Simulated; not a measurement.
# Collinear magnetic orders of hypothetical GdBi2Ru2, part 2 of 2

Does hypothetical GdBi2Ru2 prefer parallel or opposed moments?

Plane-wave spin-polarised DFT; first run at PBE with U = 6 eV on Gd f; each input names its own settings.

So far, largest site moment (μB): step 4 (run 1 (ferro +)) 7.20.

**5. Run 2 (antiferro q=(0,0,1/2) +−)**

Level of this step: PBE with U = 6 eV on Gd f; plane-wave spin-polarised DFT, collinear, default PAW files, self-consistent single point.

Wavevectors q are in fractions of the reciprocal vectors of the first cell as typed.

Now an order with opposed moments, at the same cutoff and smearing.

This order needs a doubled cell of 10 atoms.

File input.yaml:

```yaml
crystal:
  lattice:
    - [-2.26185182, 2.26185182, 5.76663507]
    - [2.26185182, -2.26185182, 5.76663507]
    - [4.52370364, 4.52370364, -11.53327014]
  atoms:
    - { symbol: Gd, position: [0.0, 0.0, 0.0], spin: 7.0 }
    - { symbol: Gd, position: [0.0, 0.0, 0.5], spin: -7.0 }
    - { symbol: Bi, position: [0.3698634, 0.3698634, 0.0] }
    - { symbol: Bi, position: [0.3698634, 0.3698634, 0.5] }
    - { symbol: Bi, position: [0.6301366, 0.6301366, 0.0] }
    - { symbol: Bi, position: [0.6301366, 0.6301366, 0.5] }
    - { symbol: Ru, position: [0.75, 0.25, 0.25] }
    - { symbol: Ru, position: [0.75, 0.25, 0.75] }
    - { symbol: Ru, position: [0.25, 0.75, 0.25] }
    - { symbol: Ru, position: [0.25, 0.75, 0.75] }
magnetization:
  spin_polarized: true
kpoints:
  mp_grid: { grid: [10, 10, 5] }
hamiltonian:
  xc: pbe
  hubbard: { sites: [{ species: Gd, l: f, u_eff: 6.0 }] }
scf:
  occupations: { method: fermi_dirac, width: 0.05 }
  lower_state_search: "off"
checkpoint:
  write: ground.run
  compress: false
  write_wavefunctions: false
  write_every: 100000
```

Launch:

```sh
> dft run input.yaml --threads 2 --pin off --max-ram 5120MiB --backend cpu --events-out ev --progress --plain --runs-dir out
```

Numbers of over 12 decimals in the logs are rounded to 6 here.

Log:

```text
[...]
Crystal: 10 atoms, lattice volume = 236.016 Å³
Basis set: ecut = 420 eV, 4621 PW (Γ)
Bands: 105, of which v1, the nominal top of the filled ones, is band 80 counted from 1 (79 counted from 0)
Symmetry: 8 space group operations
[...]
k-points: 93 of 500
[...]
Starting moments: Σ|m| = 14 μB on 2 of 10 sites
Starting magnetic order: antiferromagnet; a translation exchanges its spin sublattices: spin-degenerate at every k-point
[...]
SCF iter   1: F=—  HF=-91764.541604 eV  |F-HF|=—  |Δ(HF+E_count)|=         —  Δρ=1.34e-1 (↑1.34e-1 ↓1.34e-1)  dr2=2.66e2  dr2_m=6.32e0  M=0.000 μB ∫|m|=11.148 μB  β_m=0.30  ethr=3.10e-3  ⟨swp⟩=5.9  Hψ=33206  notcnv=0  defer=3
[...]
SCF iter  18: F=-91764.339565 eV  HF=-91764.339565 eV  |F-HF|=2.84e-8  |Δ(HF+E_count)|=   1.08e-7  Δρ=1.40e-6 (↑1.40e-6 ↓1.40e-6)  dr2=4.18e-8  dr2_m=5.48e-10  M=0.000 μB ∫|m|=14.970 μB  ethr=6.25e-11  ⟨swp⟩=10.8  Hψ=41363  notcnv=0
SCF 1 converged in 18 iterations: F = -91764.339565 eV  dr2 = 4.18e-8
[...]
SCF converged after 18 iterations
Magnetization: 0.0000 μB (80.0000 up, 80.0000 down)
Absolute magnetization: 14.9847 μB (∫|ρ↑−ρ↓|, with the PAW one-centre terms)
[...]
Per-site moments (μB) at R_I (Å): [(7.220450, 1.457512), (-7.220450, 1.457512), (-8.519209126115318e-5, 1.093479), (8.519209126109291e-5, 1.093479), (-8.519209126155125e-5, 1.093479), (8.519209126157227e-5, 1.093479), (-1.9793808695084332e-16, 1.093479), (-7.952559407710131e-17, 1.093479), (-1.5861744111075941e-16, 1.093479), (-1.38687999941507e-16, 1.093479)]
Free energy (F): -91764.339565 eV
[...]
Internal energy: -91764.294583 eV  (E = F + TS)
E sigma→0 (E₀):  -91764.317074 eV
Entropy (-TS):   -0.044982 eV (-4.498 meV/atom)
Fermi energy:    15.251214 eV
[...]
Occupation matrices written to <dir>
```

It took 2 min on 2 threads of Arm Neoverse V2, shared host; peak memory 3.3 GiB; 3.9 min of CPU time.

Site moment by atom:

```
atom  site moment (μB)
 Gd1              7.22
 Gd2             -7.22
 Bi3              0.00
 Bi4              0.00
 Bi5              0.00
 Bi6              0.00
 Ru7              0.00
 Ru8              0.00
 Ru9              0.00
Ru10              0.00
```

The run ends antiferromagnetic, with moments up to 7.22 μB, 1.57 meV an atom below the first run in free energy.

**6. Run 3 (antiferro q=(0,1/2,0) +−)**

The density is converged from the given moments; the state reached depends on that start.

This order needs a doubled cell of 10 atoms.

This run holds the same structure in another cell (b 6.594 → 13.189 Å, c 13.189 → 6.594 Å).

input.yaml, the sections that differ from step 5:

```yaml
crystal:
  lattice:
    - [-2.26185182, 2.26185182, 5.76663507]
    - [4.52370364, -4.52370364, 11.53327014]
    - [2.26185182, 2.26185182, -5.76663507]
  atoms:
    - { symbol: Gd, position: [0.0, 0.0, 0.0], spin: 7.0 }
    - { symbol: Gd, position: [0.0, 0.5, 0.0], spin: -7.0 }
    - { symbol: Bi, position: [0.3698634, 0.1849317, 0.0] }
    - { symbol: Bi, position: [0.3698634, 0.6849317, 0.0] }
    - { symbol: Bi, position: [0.6301366, 0.3150683, 0.0] }
    - { symbol: Bi, position: [0.6301366, 0.8150683, 0.0] }
    - { symbol: Ru, position: [0.75, 0.125, 0.5] }
    - { symbol: Ru, position: [0.75, 0.625, 0.5] }
    - { symbol: Ru, position: [0.25, 0.375, 0.5] }
    - { symbol: Ru, position: [0.25, 0.875, 0.5] }
kpoints:
  mp_grid: { grid: [10, 5, 10] }
# magnetization, hamiltonian, scf, checkpoint: as in step 5
```

Log:

```text
[...]
Crystal: 10 atoms, lattice volume = 236.016 Å³
Basis set: ecut = 420 eV, 4609 PW (Γ), FFT grids on a1+a3, a2+2a3, a3
Bands: 105, of which v1, the nominal top of the filled ones, is band 80 counted from 1 (79 counted from 0)
Symmetry: 4 space group operations
[...]
k-points: 141 of 500
[...]
Starting moments: Σ|m| = 14 μB on 2 of 10 sites
[...]
Free energy (F): -91764.327421 eV
[...]
Internal energy: -91764.278921 eV  (E = F + TS)
E sigma→0 (E₀):  -91764.303171 eV
Entropy (-TS):   -0.048501 eV (-4.850 meV/atom)
Fermi energy:    15.271450 eV
[...]
Occupation matrices written to <dir>
[key lines of the parts left out:]
SCF converged after 20 iterations
Magnetization: 0.0000 μB (80.0000 up, 80.0000 down)
```

The job ended after 3.3 min (2 threads; peak memory 4.1 GiB).

Site moment by atom:

```
atom  site moment (μB)
 Gd1              7.20
 Gd2             -7.20
 Bi3              0.00
 Bi4              0.00
 Bi5              0.00
 Bi6              0.00
 Ru7             -0.04
 Ru8              0.04
 Ru9              0.04
Ru10             -0.04
```

The run ends antiferromagnetic, with moments up to 7.20 μB, 0.360 meV an atom below the first run in free energy.

**7. Ranking**

Lowest of the starts tried; no proof of the ground state. Ranking, by row:

```
             typed order        final state  order kept  energy over the lowest (meV an atom)  energy (meV a magnetic atom)  largest moment (μB)  net moment (μB a cell)  atoms
antiferro q=(0,0,1/2) +-  antiferromagnetic         yes                                     0                             0                 7.22                       0     10
antiferro q=(0,1/2,0) +-  antiferromagnetic         yes                                 1.214                         6.072                7.202                       0     10
                 ferro +      ferromagnetic         yes                                 1.574                         7.872                7.197                   7.252      5
```

**8. Summary of results**

- lowest state found: antiferromagnetic (typed antiferro q=(0,0,1/2) +−)
- largest site moment in that state: 7.22 μB
- net moment a cell in that state: 0 μB
- next state: antiferromagnetic, 6.07 meV a magnetic atom higher

In words: Of the runs that finished, the antiferromagnetic state from the start «antiferro q=(0,0,1/2) +−» lies lowest, with moments up to 7.22 μB, 6.1 meV a magnetic atom below the next, another antiferromagnetic state. The moments on Gd change by no more than 1 % between the orders, so they keep their size. Over both relaxations the volume changed by +30.3 %. The shortest Gd–Gd distance went from 4.22 to 4.52 Å.

What this leaves open: Only free energies at a smearing of 0.05 eV are compared; with states at the Fermi level the differences shift at zero width. Only the starts of this study were tried, which is no proof of the ground state: further patterns and wavevectors are not in the ranking. The program's own search for lower states was off in the run that this rests on. The 4f shell is half filled, so it carries no orbital moment to first order.

[Logs and program files are shortened in this print: banners, set-up blocks, solver, clock and traceback lines can be left out without a mark of their own.]

[Logs are printed without paths, hosts, clocks, repeated set-up lines and the standing remarks that a program may print on its own settings, such as how far it seeks lower states.]

[Hosts, paths, dates, database ids (printed as entryN), source tags and the programs' standing remarks are cut or masked in the printed files.]

[Where a cell is said to come from a database of computed structures, the database is the Materials Project.]
